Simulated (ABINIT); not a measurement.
# Beyond one shot: Be3N2 (P6_3/mmc), part 2 of 3

Wanted: G0W0 and self-consistent gaps of Be3N2 (P6_3/mmc), with the cost of the cycles.

ABINIT 10.8.3; LDA and many-body steps on it, plane waves. Known limits of the many-body steps: not at the basis limit; coarse k mesh.

So far. Step 5 (evGW0, cycle 1): Against G0W0 in ABINIT (3×3×1 mesh, 115 bands, screening to 106.1 eV, Godby-Needs plasmon pole), the gap moves by +0.326 eV. This first cycle still uses the starting levels; it takes the full correction, at all points of the mesh, and its linearised value is 6.188 eV. Step 6 (evGW0, cycle 2): Against the cycle before, the gap moves by −0.118 eV.

## 7. evGW0, cycle 3

Level of this step: evGW0 on LDA, plane waves, norm-conserving pseudopotentials (ABINIT).

run.abi

```
acell 3*1.0 Angstrom
rprim 
  2.841679226310 0.000000000023 0.000000000000
  -1.420839613175 2.460966399380 0.000000000000
  0.000000000000 0.000000000000 9.746841010000
ntypat 2
znucl 4 7
natom 10
typat 1 1 1 1 1 1 2 2 2 2
xred 
  0.333333333333 0.666666666667 0.078485970000
  0.666666666667 0.333333333333 0.578485970000
  0.666666666667 0.333333333333 0.921514030000
  0.333333333333 0.666666666667 0.421514030000
  0.000000000000 0.000000000000 0.250000000000
  0.000000000000 0.000000000000 0.750000000000
  0.000000000000 0.000000000000 0.000000000000
  0.000000000000 0.000000000000 0.500000000000
  0.333333333333 0.666666666667 0.250000000000
  0.666666666667 0.333333333333 0.750000000000
pp_dirpath "pseudos"
pseudos "Be.upf, N.upf"
ecut 38
ngkpt 3 3 1
nshiftk 1
shiftk 0 0 0
kptopt 1
chksymbreak 0
istwfk *1
occopt 1
irdwfk 1
optdriver 4
nband 115
gwcalctyp 10
ecutsigx 38
symsigma 1
nkptgw 3
kptgw 
  0.0000000000 0.0000000000 0.0000000000
  0.3333333333 0.0000000000 0.0000000000
  0.3333333333 0.3333333333 0.0000000000
bdgw 
  11 27
  11 27
  11 27
ecuteps 3.9
irdscr 1
ppmodel 1
irdqps 1
indata_prefix "in"
outdata_prefix "out"
tmpdata_prefix "tmp"
```

Command:

```bash
> OMP_NUM_THREADS=1 mpirun -n 8 abinit run.abi > log
```

The log of the run:

```text
.Version 10.8.3 of ABINIT. v10.8.2 released Aug 2026.

 Symmetries : space group P6_3/m m c (#194); Bravais hP (primitive hexag.)
[... echo of the input left out ...]
== DATASET  1 ==================================================================
-   mpi_nproc: 8, omp_nthreads: 1 (-1 if OMP is not activated)

--- !DatasetInfo
iteration_state: {dtset: 1, }
dimensions: {natom: 10, nkpt: 3, mband: 115, nsppol: 1, nspinor: 1, nspden: 1, mpw: 5169, }
cutoff_energies: {ecut:  38.0, pawecutdg:  -1.0, }
[...]
Convergence of QP corrections
 >>>>> For spin  1 <<<<<
.  kptgw no:  1; Maximum DeltaE = (   0.003   0.000) for band index: 16
.  kptgw no:  2; Maximum DeltaE = (  -0.003  -0.000) for band index: 17
.  kptgw no:  3; Maximum DeltaE = (  -0.001  -0.000) for band index: 16

== END DATASET(S) ==============================================================
================================================================================

 -outvars: echo values of variables after computation  --------
           etotal      0.0000000000E+00
            nband         115
             nkpt           3
          spgroup         194
 [... the other variables as echoed above ...]

 Calculation completed.
```

It took 9.4 s on 8 MPI ranks of INTEL XEON PLATINUM 8581C at 2.10GHz (Emerald Rapids), shared host; peak memory 1.5 GiB.

Numbers from this step:

```
quasiparticle gap on the points computed              : 6.4 eV
gap of the density functional on the mesh             : 4.608 eV
k of the valence top                                  : 0, 0, 0
k of the conduction bottom                            : 0.3333, 0, 0
least direct quasiparticle gap on the computed points : 7.589 eV
```

Against the cycle before, the gap moves by +0.004 eV.

## 8. Screening, 3×3×1 mesh, 115 bands, screening to 106.1 eV

This step: RPA screening on LDA, plane waves, norm-conserving pseudopotentials.

run.abi: that of step 7 with these lines changed.

```diff
@@ -31,20 +31,13 @@
 irdwfk 1
-optdriver 4
+optdriver 3
 nband 115
+ecuteps 3.9
+inclvkb 2
+awtr 1
+symchi 1
 gwcalctyp 10
-ecutsigx 38
-symsigma 1
-nkptgw 3
-kptgw 
-  0.0000000000 0.0000000000 0.0000000000
-  0.3333333333 0.0000000000 0.0000000000
-  0.3333333333 0.3333333333 0.0000000000
-bdgw 
-  11 27
-  11 27
-  11 27
-ecuteps 3.9
-irdscr 1
-ppmodel 1
-irdqps 1
+mbpt_sciss 1.866 eV
+nqptdm 1
+qptdm 
+  0 0 0
 indata_prefix "in"
```

The log of the run:

```text
.Version 10.8.3 of ABINIT. v10.8.2 released Aug 2026.

 Symmetries : space group P6_3/m m c (#194); Bravais hP (primitive hexag.)
[... echo of the input left out ...]
== DATASET  1 ==================================================================
-   mpi_nproc: 8, omp_nthreads: 1 (-1 if OMP is not activated)

--- !DatasetInfo
iteration_state: {dtset: 1, }
dimensions: {natom: 10, nkpt: 3, mband: 115, nsppol: 1, nspinor: 1, nspden: 1, mpw: 5169, }
cutoff_energies: {ecut:  38.0, pawecutdg:  -1.0, }
electrons: {nelect:   4.40000000E+01, charge:   0.00000000E+00, occopt:   1.00000000E+00, tsmear:   1.00000000E-02, }

 SCREENING: Calculation of the susceptibility and dielectric matrices

 Based on a program developped by R.W. Godby, V. Olevano, G. Onida, and L. Reining.
 Incorporated in ABINIT by V. Olevano, G.-M. Rignanese, and M. Torrent.
.Using double precision arithmetic ; gwpc =  8

[... cell and pseudopotentials left out ...]
--------------------------------------------------------------------------------

 ==== K-mesh for the wavefunctions ====
 Number of points in the irreducible wedge :     3
[... list of points left out ...]
 Together with 24 symmetry operations and time-reversal symmetry
 yields     9 points in the full Brillouin Zone.

 ==== Q-mesh for the screening function ====
 Number of points in the irreducible wedge :     3
[... list of points left out ...]
 Together with 24 symmetry operations and time-reversal symmetry
 yields     9 points in the full Brillouin Zone.

 setmesh: FFT mesh size selected  =    18x   18x   72
          total number of points  =        23328

 vcoul_init : cutoff-mode = AUXILIARY_FUNCTION
 q-points for optical limit:   1
     1)      0.000010    0.000020    0.000030

 Dielectric matrix will be calculated only for some
 selected q points provided by the user through the input variables
 nqptdm and qptdm

- screening: taking advantage of time-reversal symmetry
- Maximum band index for partially occupied states nbvw = 22
- Remaining bands to be divided among processors   nbcw = 93
- Number of bands treated by each node ~11

 rdqps: reading QP wavefunctions of the previous step
        looking for file in_QPS
 file not found, 1st iteration initialized with KS eigenelements

 screening : performing a first self-consistency
 update of the energies in W by a scissor operator
 applying a scissor operator of [eV] :   1.866

 Number of electrons calculated from density =   44.0000; Expected =   44.0000
 average of density, n =  0.095656
 r_s =    1.3564
 omega_plasma =   29.8340 [eV]

 calculating chi0 at frequencies [eV] :
  1    0.000000E+00    0.000000E+00
  2    0.000000E+00    2.983399E+01

--------------------------------------------------------------------------------
  q-point number  1        q = ( 0.000000, 0.000000, 0.000000) [r.l.u.]
--------------------------------------------------------------------------------
[... chi0 elements left out ...]
 For q-point:  0.000010 0.000020 0.000030
  dielectric constant =   4.4434
  dielectric constant without local fields =   4.7602

  Average fulfillment of the sum rule on Im[epsilon] for q-point    1 :     75.44  [%]
[... wings left out ...]
== END DATASET(S) ==============================================================
================================================================================

 -outvars: echo values of variables after computation  --------
           etotal      0.0000000000E+00
            nband         115
             nkpt           3
          spgroup         194
 [... the other variables as echoed above ...]

 Calculation completed.
```

Run time: 4.7 s. Hardware: 8 MPI ranks; peak memory 1 GiB.

This step gave:

```
ε∞ with local fields, on this mesh, along the program's q direction : 4.443
the same without local fields                                       : 4.760
plasma frequency                                                    : 29.83 eV
plane waves in the screening matrix                                 : 191
```

This screening uses the functional's bands under a rigid shift, the mean opening of the cycle before.

## 9. Screening, 3×3×1 mesh, 115 bands, screening to 106.1 eV

This step: RPA screening on LDA from quasiparticle energies, plane waves, norm-conserving pseudopotentials.

run.abi: that of step 8 with these lines changed.

```diff
@@ -37,7 +37,8 @@
 symchi 1
+irdqps 1
 gwcalctyp 10
-mbpt_sciss 1.866 eV
-nqptdm 1
+nqptdm 2
 qptdm 
-  0 0 0
+  0.3333333333 0.0000000000 0.0000000000
+  0.3333333333 0.3333333333 0.0000000000
 indata_prefix "in"
```

mrgscr.stdin

```
2
merged
q0_SCR
out_SCR
1
```

Command:

```bash
> OMP_NUM_THREADS=1 mpirun -n 8 abinit run.abi > log; mrgscr < mrgscr.stdin
```

The log of the run:

```text
.Version 10.8.3 of ABINIT. v10.8.2 released Aug 2026.

 Symmetries : space group P6_3/m m c (#194); Bravais hP (primitive hexag.)
[... echo of the input left out ...]
== DATASET  1 ==================================================================
-   mpi_nproc: 8, omp_nthreads: 1 (-1 if OMP is not activated)

--- !DatasetInfo
iteration_state: {dtset: 1, }
dimensions: {natom: 10, nkpt: 3, mband: 115, nsppol: 1, nspinor: 1, nspden: 1, mpw: 5169, }
cutoff_energies: {ecut:  38.0, pawecutdg:  -1.0, }
[...]
q-point number  2        q = ( 0.333333, 0.333333, 0.000000) [r.l.u.]
--------------------------------------------------------------------------------
[... chi0 elements left out ...]
  Average fulfillment of the sum rule on Im[epsilon] for q-point    3 :     66.56  [%]

== END DATASET(S) ==============================================================
================================================================================

 -outvars: echo values of variables after computation  --------
           etotal      0.0000000000E+00
            nband         115
             nkpt           3
          spgroup         194
 [... the other variables as echoed above ...]

 Calculation completed.
```

Wall time 3.4 s (8 MPI ranks); peak memory 0.95 GiB; 26 s of CPU time.

Numbers from this step:

```yaml
plasma_frequency: 29.83 eV
plane_waves_in_the_screening_matrix: 191
```

This screening reads the quasiparticle levels of the cycle before.

## 10. evGW, cycle 1

This step: evGW on LDA, plane waves, norm-conserving pseudopotentials.

run.abi: that of step 9 with these lines changed.

```diff
@@ -31,14 +31,20 @@
 irdwfk 1
-optdriver 3
+optdriver 4
 nband 115
-ecuteps 3.9
-inclvkb 2
-awtr 1
-symchi 1
-irdqps 1
 gwcalctyp 10
-nqptdm 2
-qptdm 
+ecutsigx 38
+symsigma 1
+nkptgw 3
+kptgw 
+  0.0000000000 0.0000000000 0.0000000000
   0.3333333333 0.0000000000 0.0000000000
   0.3333333333 0.3333333333 0.0000000000
+bdgw 
+  11 27
+  11 27
+  11 27
+ecuteps 3.9
+irdscr 1
+ppmodel 1
+irdqps 1
 indata_prefix "in"
```

Command:

```bash
> OMP_NUM_THREADS=1 mpirun -n 8 abinit run.abi > log
```

The log of the run:

```text
.Version 10.8.3 of ABINIT. v10.8.2 released Aug 2026.

 Symmetries : space group P6_3/m m c (#194); Bravais hP (primitive hexag.)
[... echo of the input left out ...]
== DATASET  1 ==================================================================
-   mpi_nproc: 8, omp_nthreads: 1 (-1 if OMP is not activated)

--- !DatasetInfo
iteration_state: {dtset: 1, }
dimensions: {natom: 10, nkpt: 3, mband: 115, nsppol: 1, nspinor: 1, nspden: 1, mpw: 5169, }
cutoff_energies: {ecut:  38.0, pawecutdg:  -1.0, }
[...]
Convergence of QP corrections
 >>>>> For spin  1 <<<<<
.  kptgw no:  1; Maximum DeltaE = (   0.000   0.000) for band index:  1
.  kptgw no:  2; Maximum DeltaE = (  -0.125  -0.000) for band index:  1
.  kptgw no:  3; Maximum DeltaE = (  -0.137   0.000) for band index:  2

== END DATASET(S) ==============================================================
================================================================================

 -outvars: echo values of variables after computation  --------
           etotal      0.0000000000E+00
            nband         115
             nkpt           3
          spgroup         194
 [... the other variables as echoed above ...]

 Calculation completed.
```

Elapsed: 9.2 s, on 8 MPI ranks; peak memory 1.5 GiB; 72 s of CPU time.

This step gave:

```
quasiparticle gap on the points computed              : 6.676 eV
gap of the density functional on the mesh             : 4.608 eV
k of the valence top                                  : 0, 0, 0
k of the conduction bottom                            : 0.3333, 0, 0
least direct quasiparticle gap on the computed points : 7.872 eV
```

Against G0W0 in ABINIT (3×3×1 mesh, 115 bands, screening to 106.1 eV, Godby-Needs plasmon pole), the gap moves by +0.488 eV.

## 11. Screening, 3×3×1 mesh, 115 bands, screening to 106.1 eV

This step: RPA screening on LDA, plane waves, norm-conserving pseudopotentials.

run.abi: that of step 10 with these lines changed.

```diff
@@ -31,20 +31,13 @@
 irdwfk 1
-optdriver 4
+optdriver 3
 nband 115
+ecuteps 3.9
+inclvkb 2
+awtr 1
+symchi 1
 gwcalctyp 10
-ecutsigx 38
-symsigma 1
-nkptgw 3
-kptgw 
-  0.0000000000 0.0000000000 0.0000000000
-  0.3333333333 0.0000000000 0.0000000000
-  0.3333333333 0.3333333333 0.0000000000
-bdgw 
-  11 27
-  11 27
-  11 27
-ecuteps 3.9
-irdscr 1
-ppmodel 1
-irdqps 1
+mbpt_sciss 2.154 eV
+nqptdm 1
+qptdm 
+  0 0 0
 indata_prefix "in"
```

The log of the run:

```text
.Version 10.8.3 of ABINIT. v10.8.2 released Aug 2026.

 Symmetries : space group P6_3/m m c (#194); Bravais hP (primitive hexag.)
[... echo of the input left out ...]
== DATASET  1 ==================================================================
-   mpi_nproc: 8, omp_nthreads: 1 (-1 if OMP is not activated)

--- !DatasetInfo
iteration_state: {dtset: 1, }
dimensions: {natom: 10, nkpt: 3, mband: 115, nsppol: 1, nspinor: 1, nspden: 1, mpw: 5169, }
cutoff_energies: {ecut:  38.0, pawecutdg:  -1.0, }
[...]
[... chi0 elements left out ...]
 For q-point:  0.000010 0.000020 0.000030
  dielectric constant =   4.3650
  dielectric constant without local fields =   4.6699

  Average fulfillment of the sum rule on Im[epsilon] for q-point    1 :     76.36  [%]
[... wings left out ...]
== END DATASET(S) ==============================================================
================================================================================

 -outvars: echo values of variables after computation  --------
           etotal      0.0000000000E+00
            nband         115
             nkpt           3
          spgroup         194
 [... the other variables as echoed above ...]

 Calculation completed.
```

The job ended after 4.7 s (8 MPI ranks; peak memory 1 GiB).

Numbers from this step:

```yaml
eps_infinity_with_local_fields_on_this_mesh_along_the_program_s_q_direction: 4.365
the_same_without_local_fields: 4.670
plasma_frequency: 29.83 eV
plane_waves_in_the_screening_matrix: 191
```

This screening uses the functional's bands under a rigid shift, the mean opening of the cycle before.

## 12. Screening, 3×3×1 mesh, 115 bands, screening to 106.1 eV

This step: RPA screening on LDA from quasiparticle energies, plane waves, norm-conserving pseudopotentials.

run.abi: that of step 11 with these lines changed.

```diff
@@ -37,7 +37,8 @@
 symchi 1
+irdqps 1
 gwcalctyp 10
-mbpt_sciss 2.154 eV
-nqptdm 1
+nqptdm 2
 qptdm 
-  0 0 0
+  0.3333333333 0.0000000000 0.0000000000
+  0.3333333333 0.3333333333 0.0000000000
 indata_prefix "in"
```

mrgscr.stdin is that of step 9.

Command:

```bash
> OMP_NUM_THREADS=1 mpirun -n 8 abinit run.abi > log; mrgscr < mrgscr.stdin
```

The log of the run:

```text
.Version 10.8.3 of ABINIT. v10.8.2 released Aug 2026.

 Symmetries : space group P6_3/m m c (#194); Bravais hP (primitive hexag.)
[... echo of the input left out ...]
== DATASET  1 ==================================================================
-   mpi_nproc: 8, omp_nthreads: 1 (-1 if OMP is not activated)

--- !DatasetInfo
iteration_state: {dtset: 1, }
dimensions: {natom: 10, nkpt: 3, mband: 115, nsppol: 1, nspinor: 1, nspden: 1, mpw: 5169, }
cutoff_energies: {ecut:  38.0, pawecutdg:  -1.0, }
[...]
q-point number  2        q = ( 0.333333, 0.333333, 0.000000) [r.l.u.]
--------------------------------------------------------------------------------
[... chi0 elements left out ...]
  Average fulfillment of the sum rule on Im[epsilon] for q-point    3 :     66.90  [%]

== END DATASET(S) ==============================================================
================================================================================

 -outvars: echo values of variables after computation  --------
           etotal      0.0000000000E+00
            nband         115
             nkpt           3
          spgroup         194
 [... the other variables as echoed above ...]

 Calculation completed.
```

It took 3.5 s on 8 MPI ranks; peak memory 0.95 GiB; 26 s of CPU time.

This step gave:

| Item | Value |
| --- | --- |
| plasma frequency | 29.83 eV |
| plane waves in the screening matrix | 191 |

This screening reads the quasiparticle levels of the cycle before.

## 13. evGW, cycle 2

This step: evGW on LDA, plane waves, norm-conserving pseudopotentials.

run.abi: that of step 12 with these lines changed.

```diff
@@ -31,14 +31,20 @@
 irdwfk 1
-optdriver 3
+optdriver 4
 nband 115
-ecuteps 3.9
-inclvkb 2
-awtr 1
-symchi 1
-irdqps 1
 gwcalctyp 10
-nqptdm 2
-qptdm 
+ecutsigx 38
+symsigma 1
+nkptgw 3
+kptgw 
+  0.0000000000 0.0000000000 0.0000000000
   0.3333333333 0.0000000000 0.0000000000
   0.3333333333 0.3333333333 0.0000000000
+bdgw 
+  11 27
+  11 27
+  11 27
+ecuteps 3.9
+irdscr 1
+ppmodel 1
+irdqps 1
 indata_prefix "in"
```

Command:

```bash
> OMP_NUM_THREADS=1 mpirun -n 8 abinit run.abi > log
```

The log of the run:

```text
.Version 10.8.3 of ABINIT. v10.8.2 released Aug 2026.

 Symmetries : space group P6_3/m m c (#194); Bravais hP (primitive hexag.)
[... echo of the input left out ...]
== DATASET  1 ==================================================================
-   mpi_nproc: 8, omp_nthreads: 1 (-1 if OMP is not activated)

--- !DatasetInfo
iteration_state: {dtset: 1, }
dimensions: {natom: 10, nkpt: 3, mband: 115, nsppol: 1, nspinor: 1, nspden: 1, mpw: 5169, }
cutoff_energies: {ecut:  38.0, pawecutdg:  -1.0, }
[...]
Convergence of QP corrections
 >>>>> For spin  1 <<<<<
.  kptgw no:  1; Maximum DeltaE = (   0.000   0.000) for band index:  1
.  kptgw no:  2; Maximum DeltaE = (   0.005   0.000) for band index:  7
.  kptgw no:  3; Maximum DeltaE = (   0.004   0.000) for band index:  8

== END DATASET(S) ==============================================================
================================================================================

 -outvars: echo values of variables after computation  --------
           etotal      0.0000000000E+00
            nband         115
             nkpt           3
          spgroup         194
 [... the other variables as echoed above ...]

 Calculation completed.
```

It took 8.9 s on 8 MPI ranks; peak memory 1.5 GiB.

This step gave:

| Property | Result |
| --- | --- |
| quasiparticle gap on the points computed | 6.699 eV |
| gap of the density functional on the mesh | 4.608 eV |
| k of the valence top | 0, 0, 0 |
| k of the conduction bottom | 0.3333, 0, 0 |
| least direct quasiparticle gap on the computed points | 7.894 eV |

Against the cycle before, the gap moves by +0.023 eV.

## 14. Screening, 3×3×1 mesh, 115 bands, screening to 106.1 eV

This step: RPA screening on LDA, plane waves, norm-conserving pseudopotentials.

run.abi: that of step 13 with these lines changed.

```diff
@@ -31,20 +31,13 @@
 irdwfk 1
-optdriver 4
+optdriver 3
 nband 115
+ecuteps 3.9
+inclvkb 2
+awtr 1
+symchi 1
 gwcalctyp 10
-ecutsigx 38
-symsigma 1
-nkptgw 3
-kptgw 
-  0.0000000000 0.0000000000 0.0000000000
-  0.3333333333 0.0000000000 0.0000000000
-  0.3333333333 0.3333333333 0.0000000000
-bdgw 
-  11 27
-  11 27
-  11 27
-ecuteps 3.9
-irdscr 1
-ppmodel 1
-irdqps 1
+mbpt_sciss 2.177 eV
+nqptdm 1
+qptdm 
+  0 0 0
 indata_prefix "in"
```

The log of the run:

```text
.Version 10.8.3 of ABINIT. v10.8.2 released Aug 2026.

 Symmetries : space group P6_3/m m c (#194); Bravais hP (primitive hexag.)
[... echo of the input left out ...]
== DATASET  1 ==================================================================
-   mpi_nproc: 8, omp_nthreads: 1 (-1 if OMP is not activated)

--- !DatasetInfo
iteration_state: {dtset: 1, }
dimensions: {natom: 10, nkpt: 3, mband: 115, nsppol: 1, nspinor: 1, nspden: 1, mpw: 5169, }
cutoff_energies: {ecut:  38.0, pawecutdg:  -1.0, }
[...]
[... chi0 elements left out ...]
 For q-point:  0.000010 0.000020 0.000030
  dielectric constant =   4.3589
  dielectric constant without local fields =   4.6628

  Average fulfillment of the sum rule on Im[epsilon] for q-point    1 :     76.44  [%]
[... wings left out ...]
== END DATASET(S) ==============================================================
================================================================================

 -outvars: echo values of variables after computation  --------
           etotal      0.0000000000E+00
            nband         115
             nkpt           3
          spgroup         194
 [... the other variables as echoed above ...]

 Calculation completed.
```

Run time: 4.6 s. Hardware: 8 MPI ranks; peak memory 1 GiB; 35 s of CPU time.

Numbers from this step:

```
ε∞ with local fields, on this mesh, along the program's q direction : 4.359
the same without local fields                                       : 4.663
plasma frequency                                                    : 29.83 eV
plane waves in the screening matrix                                 : 191
```

This screening uses the functional's bands under a rigid shift, the mean opening of the cycle before.

[end of part 2 of 3]

[Paths, hosts, dates, memory and timing lines, banners, echoed tables and standing remarks are left out of the program output.]

[Logs are printed without paths, hosts, clocks, repeated set-up lines and the standing remarks that a program may print on its own settings, such as how far it seeks lower states.]

[Runs of the session that timed out or met a known fault of the program may be left out.]

[Hosts, paths, dates, database ids (printed as entryN), source tags and the programs' standing remarks are cut or masked in the printed files.]

[G0W0 gaps are taken among the corrected bands and points alone; a level outside them can change the order at an edge.]

[Where the unnamed code stands beside ABINIT at settings called matched, ABINIT's density can come from a denser mesh and the files from another edition; pairs whose starting gaps differed by over 0.03 eV were left out, so agreement reads better than it is.]
